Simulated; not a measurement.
**BaBiO3 (Pm-3m): relaxing the cell for a phonon run**

Aim: bring BaBiO3 (Pm-3m) to small forces and stress, as phonons need.

Main program and level: unnamed code; DFT PBEsol, scalar-relativistic, plane waves, PAW; PAW set soft_1.

This is a report of a sequence of runs, with most program output left out.

### Step 1. The starting structure

It takes space group Pm-3m (No. 221, cubic). Conventional cell: a = 4.428 Å, b = 4.428 Å, c = 4.428 Å, α = 90.00°, β = 90.00°, γ = 90.00°. Ba has 12 O at 3.13 Å nearest. Nearest to Bi lie 6 O at 2.21 Å. Nearest to O lie 2 Bi at 2.21 Å and 4 Ba at 3.13 Å. Farther neighbours and most contacts between anions are not listed.

Coordinates:

```cif
data_structure
_symmetry_space_group_name_H-M 'P 1'
_symmetry_Int_Tables_number 1
_cell_length_a 4.4281
_cell_length_b 4.4281
_cell_length_c 4.4281
_cell_angle_alpha 90.000
_cell_angle_beta 90.000
_cell_angle_gamma 90.000
_cell_volume 86.83
loop_
_atom_site_label
_atom_site_type_symbol
_atom_site_fract_x
_atom_site_fract_y
_atom_site_fract_z
_atom_site_occupancy
Ba1 Ba 0.50000 0.50000 0.50000 1
Bi2 Bi 0.00000 0.00000 0.00000 1
O3 O 0.00000 0.50000 0.00000 1
O4 O 0.50000 0.00000 0.00000 1
O5 O 0.00000 0.00000 0.50000 1
```

### Step 2. A coarse first look

First a cheap look: the gap decides the mesh and the occupations, the pressure tells how far the cell has to move.

input.yaml reads:

```yaml
crystal:
  lattice:
    - [4.428113, 0.0, 0.0]
    - [0.0, 4.428113, 0.0]
    - [0.0, 0.0, 4.428113]
  atoms:
    - { symbol: Ba, position: [0.5, 0.5, 0.5] }
    - { symbol: Bi, position: [0.0, 0.0, 0.0] }
    - { symbol: O, position: [0.0, 0.5, 0.0] }
    - { symbol: O, position: [0.5, 0.0, 0.0] }
    - { symbol: O, position: [0.0, 0.0, 0.5] }
kpoints:
  mp_grid: { grid: [4, 4, 4] }
hamiltonian:
  xc: pbesol
  pseudopotentials: { kind: paw, paw: { folder: soft_1 }, xc_functional: pbe }
scf:
  occupations: { method: gaussian, width: 0.1 }
output:
  forces: true
  stress: true
  eigenvalues: true
```

On the command line:

```bash
> dft run input.yaml --threads 4 --pin off --max-ram 10240MiB --backend cpu --events-out ev --progress --plain --runs-dir out
```

It took 0.61 s on 4 threads of Arm Neoverse V2, shared host; peak memory 0.36 GiB; 1.9 s of CPU time.

This run has no spin polarisation although its electron count is odd.

This step gave:

| Item | Value |
| --- | --- |
| pressure | -5.425 GPa |
| volume per atom | 17.37 Å³ |
| gap on the k-mesh | 0 eV |

The coarse mesh shows no gap and a pressure of -5.4 GPa.

### Step 3. Bringing the structure to rest

Harmonic phonons are second derivatives at a point where the forces vanish, and they are wanted at zero stress, so atoms and cell are relaxed first.

input.yaml: that of step 2 with these lines changed.

```diff
@@ -12,3 +12,3 @@
 kpoints:
-  mp_grid: { grid: [4, 4, 4] }
+  mp_grid: { grid: [8, 8, 8] }
 hamiltonian:
@@ -22 +22,10 @@
   eigenvalues: true
+  write_density: true
+  write_potential: true
+  elf: true
+  volumetric_format: npy
+relax:
+  adjacent_minimum: "off"
+  f_tol: 0.005
+  max_steps: 80
+  cell: { stress_tol: 0.05 }
```

Elapsed: 9.2 s, on 4 threads; peak memory 0.44 GiB; 34 s of CPU time.

Relaxation path:

| step | energy less that of the first step (eV) | largest force component (eV/Å) | pressure (GPa) | volume (Å³) |
| --- | --- | --- | --- | --- |
| 1 | 0.0000 | 0.0000 | -5.31 | 86.83 |
| 2 | -0.0572 | 0.0000 | 3.70 | 80.33 |
| 3 | -0.0788 | 0.0000 | -0.31 | 82.88 |
| 4 | -0.0793 | 0.0000 | -0.02 | 82.67 |
| 5* | -0.0740 | 0.0000 | -0.14 | 82.67 |
| 6 | -0.0742 | 0.0000 | 0.00 | 82.57 |
| 7* | -0.0741 | 0.0000 | 0.00 | 82.57 |

Relaxation steps marked * repeat the geometry before them on a plane-wave basis chosen anew for their cell, so energy and pressure can jump there.

The run keeps the 48 symmetry operations that it works with, so distortions that break them were not tested.

| conventional cell, symmetrised | before | after | change |
| --- | --- | --- | --- |
| a (Å) | 4.428 | 4.355 | -1.7 % |
| b (Å) | 4.428 | 4.355 | -1.7 % |
| c (Å) | 4.428 | 4.355 | -1.7 % |
| volume (Å³/atom) | 17.37 | 16.51 | -4.9 % |

This step gave:

- pressure: -0.001423 GPa
- volume per atom: 16.51 Å³

Valence density in the ac plane at fractional y = 0.000, with atoms of Bi and O within 0.2 Å of it. It is the smooth field of the valence electrons, not physical close to the nuclei.

Ten even steps from '_' (0.0 e/Å³) to '@' (8.1 e/Å³), each cell a mean:
```
%%**::____::++##==..__..==##
==--..____..::::..______::==
....______________________..
____________________________
....______________________..
++--..__________________..==
@@++..__________________::##
##==..__________________::++
::..____________________..::
____________________________
..__________________________
--::..______......______..::
##++::____..==++--..__..--**
@@##--..__::##@@++..__..==%%
```
Columns run along a (4.4 Å), rows up along c (4.4 Å). Atoms in or near the plane, at fractional coordinates: Bi at (0.00, 0.00), O at (0.50, 0.00), O at (0.00, 0.50).

Electrostatic potential energy in the ac plane at fractional y = 0.000, with atoms of Bi and O within 0.2 Å of it. With pseudopotentials it is smooth inside the atoms' cores, unlike the true potential.

Ten even steps from '0' (-45 eV) to '9' (14 eV), each cell a mean:
```
00268532378410
01479865698631
45789999999864
78899999999988
68999999999997
24899999999963
03799999999952
23899999999963
46999999999985
88999999999998
56899999999876
12589987898742
00268633488510
00158420267400
```
Columns run along a (4.4 Å; values clipped at the 3rd and 97th percentile), rows up along c (4.4 Å). Atoms in or near the plane, at fractional coordinates: Bi at (0.00, 0.00), O at (0.50, 0.00), O at (0.00, 0.50).

ELF in the ac plane at fractional y = 0.000, with atoms of Bi and O within 0.2 Å of it. It is the smooth field of the valence electrons, not physical close to the nuclei.

Ten even steps from '0' (0.02) to '9' (0.82), each cell a mean:
```
11334887873331
23433899963343
33312589741233
33210245310133
87520001001467
79962000003798
48973000015997
69972000004898
88741000002588
54310123200234
33211477621133
34423799952343
12434898973331
21335864783321
```
Columns run along a (4.4 Å), rows up along c (4.4 Å). Atoms in or near the plane, at fractional coordinates: Bi at (0.00, 0.00), O at (0.50, 0.00), O at (0.00, 0.50).

In this step the volume went from 17.37 to 16.51 Å³/atom.

### Step 4. Relaxing to small forces for the phonons

Phonons need a cell at rest on their own settings, so the relaxation is repeated with tight tolerances on forces and stress, using the mesh and the filling of the phonon run that follows.

input.yaml, the sections that differ from step 3:

```yaml
crystal:
  lattice:
    - [4.3546022497, 0.0, 0.0]
    - [0.0, 4.3546022497, 0.0]
    - [0.0, 0.0, 4.3546022497]
  atoms:
    - { symbol: Ba, position: [0.5, 0.5, 0.5] }
    - { symbol: Bi, position: [0.0, 0.0, 0.0] }
    - { symbol: O, position: [0.0, 0.5, 0.0] }
    - { symbol: O, position: [0.5, 0.0, 0.0] }
    - { symbol: O, position: [0.0, 0.0, 0.5] }
scf:
  occupations: { method: methfessel_paxton, width: 0.2 }
relax:
  adjacent_minimum: "off"
  f_tol: 0.001
  max_steps: 60
  cell: { stress_tol: 0.01 }
# kpoints, hamiltonian, output: as in step 3
```

Wall time 3 s (4 threads); peak memory 0.43 GiB; 11 s of CPU time.

Little changed from the start: no atom moved by 0.005 Å and no cell edge by 0.1 %.

This step gave:

| Property | Result |
| --- | --- |
| pressure | -9.31e-4 GPa |

Electrostatic potential energy in the ac plane at fractional y = 0.000, with atoms of Bi and O within 0.2 Å of it. With pseudopotentials it is smooth inside the atoms' cores, unlike the true potential.

Values in eV, 14 rows by 14 columns, each cell a mean:
```
-45 -43 -30  -7   6 -10 -27 -32 -23  -1   3 -15 -37 -45
-39 -34 -19   0   9   6  -8 -13  -4   9   7  -6 -26 -37
-19 -13  -1   7  12  13  13  12  13  13  10   5  -6 -15
  2   4   8  11  13  14  14  14  14  14  13  10   7   3
 -5   3  11  13  14  14  14  14  14  14  14  13   9  -1
-29 -19   6  14  14  14  13  13  13  14  14  13  -4 -23
-40 -27  -1  14  14  14  13  13  13  14  14  12 -13 -32
-33 -23   3  14  14  14  13  13  13  14  14  13  -8 -27
-16  -5  10  14  14  14  14  14  14  14  14  13   6 -10
  4   7  10  12  14  14  14  14  14  14  13  12   9   6
-10  -5   3   9  12  14  14  14  14  13  11   7   0  -7
-33 -27 -12   3  10  10   3  -1   6  11   8  -1 -19 -30
-45 -42 -27  -5   7  -5 -23 -27 -19   3   4 -13 -34 -43
-45 -45 -33 -10   4 -16 -33 -40 -29  -5   2 -19 -39 -45
```
Columns run along a (4.4 Å; values clipped at the 3rd and 97th percentile), rows up along c (4.4 Å). Atoms in or near the plane, at fractional coordinates: Bi at (0.00, 0.00), O at (0.50, 0.00), O at (0.00, 0.50).

ELF in the ac plane at fractional y = 0.000, with atoms of Bi and O within 0.2 Å of it. It is the smooth field of the valence electrons, not physical close to the nuclei.

Ten even steps from '0' (0.02) to '9' (0.82), each cell a mean:
```
11334887873331
23433899963343
33312589741233
33210245310133
87520001001467
79962000003798
48973000015997
69972000004898
88741000002588
54310123200234
33211477621133
34423799952343
12434898973331
21335864783321
```
Columns run along a (4.4 Å), rows up along c (4.4 Å). Atoms in or near the plane, at fractional coordinates: Bi at (0.00, 0.00), O at (0.50, 0.00), O at (0.00, 0.50).

Valence density in the ac plane at fractional y = 0.000, with atoms of Bi and O within 0.2 Å of it. It is the smooth field of the valence electrons, not physical close to the nuclei.

Ten even steps from '_' (0.0 e/Å³) to '@' (8.1 e/Å³), each cell a mean:
```
%%**::____::++##==..__..==##
==--..____..::::..______::==
....______________________..
____________________________
....______________________..
++--..__________________..==
@@++..__________________::##
##==..__________________::++
::..____________________..::
____________________________
..__________________________
--::..______......______..::
##++::____..==++--..__..--**
@@##--..__::##@@++..__..==%%
```
Columns run along a (4.4 Å), rows up along c (4.4 Å). Atoms in or near the plane, at fractional coordinates: Bi at (0.00, 0.00), O at (0.50, 0.00), O at (0.00, 0.50).

The forces vanish by symmetry and the pressure is -0.001 GPa, within the tolerances set. The cell now holds 16.51 Å³/atom.

### Step 5. Summary of results

* space group after relaxation (within 0.01 Å): Pm-3m
* lattice constant a: 4.355 Å
* lattice constant b: 4.355 Å
* lattice constant c: 4.355 Å
* volume per atom: 16.5 Å³

What this shows: The forces vanish by symmetry and the pressure is -0.001 GPa, within the tolerances set. The cell now holds 16.51 Å³/atom. The relaxation keeps the symmetry of its start, so it says nothing on stability against lower symmetry. The runs are without spin polarisation, although the cell has an odd electron count. Spin-orbit coupling is left out, which can matter for the heavy elements here. The PAW files were made for PBE and serve the other functionals too.

[Logs are printed without paths, hosts, clocks, repeated set-up lines and the standing remarks that a program may print on its own settings, such as how far it seeks lower states.]

[Hosts, paths, dates, database ids (printed as entryN), source tags and the programs' standing remarks are cut or masked in the printed files.]
